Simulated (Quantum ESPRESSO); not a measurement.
Entries from a set of simulations; values are calculated unless marked as measured.

**The valence band of Be2C as photoemission sees it**

Symmetry: Fm-3m, No. 225, cubic system. The conventional cell has a = 4.330 Å, b = 4.330 Å, c = 4.330 Å, α = 90.00°, β = 90.00°, γ = 90.00°. C has 8 Be at 1.87 Å nearest. Be has 4 C at 1.87 Å nearest. Farther neighbours are not listed.

* method: DFT, PBE, plane waves, ultrasoft GBRV pseudopotentials, scalar-relativistic (and 1 further level or step)
* program: Quantum ESPRESSO 7.5
* settings of one run: cutoff 544.2 eV, 14×14×14 k-mesh, fd occupations, smearing width 0.05 eV, gbrv-pbe-1.5, 16 bands, photon energies (21.2, 60, 1486.7, 8047.8, 9251.7) eV, gaussian fwhm 0.1 eV, lorentzian fwhm at zero 0.1 eV, lorentzian slope 0.08 eV per eV, sample temperature 300 K, light linear, emission gaussian fwhm 0.2 eV, DOS method Gaussian
* cost: 13 runs, 36 s in all on 4 MPI ranks of Arm Neoverse V2, shared host (the runs of this entry)
* notes: The database entry behind the starting cell differs from later determinations by our own check (0.1 to 0.3 % short, probably kX units). With coarser mesh for the DOS, the gap stays within 0.02 eV. These are Kohn–Sham levels; self-energy shifts and satellites are missing. Semilocal Kohn–Sham gaps are too small as a rule.
* least gap on the mesh and the path: 1.17 eV
* strongest listed peak within 13 eV of the zero, at 1486.7 eV: 11.7 eV binding, mostly C 2s
* strongest listed peak within 13 eV of the zero, at 21.2 eV: 4.3 eV binding, mostly C 2p
* PBE: gap 1.17 eV, highest Al Kα peak within 13 eV at 11.7 eV (C 2s)
* coarse-dos: gap 1.17 eV on a coarse mesh, an upper bound, highest Al Kα peak within 13 eV at 11.5 eV (C 2s)
* other settings: gap 1.17 eV, highest Al Kα peak within 13 eV at 11.5 eV (C 2s)

Be2C is an insulator or semiconductor at the base level (gap 1.17 eV), and its valence spectrum changes with photon energy as the shells' cross sections do. At 21.2 eV the valence spectrum has its highest listed peaks within 10.8 eV at 2.3 eV (C 2p), 2.9 eV (C 2p), 3.6 eV (C 2p), 4.3 eV (C 2p) and 6.5 eV (C 2p).

[Hosts, paths, dates, database ids (printed as entryN), source tags and the programs' standing remarks are cut or masked in the printed files.]

[Maps of the electrostatic potential energy from the unnamed code leave out the sawtooth potential of an applied field or a dipole correction, so their vacuum need not be flat; work functions include it.]

[Peak lists hold at most the 14 tallest peaks of each spectrum; further lines can be left out.]
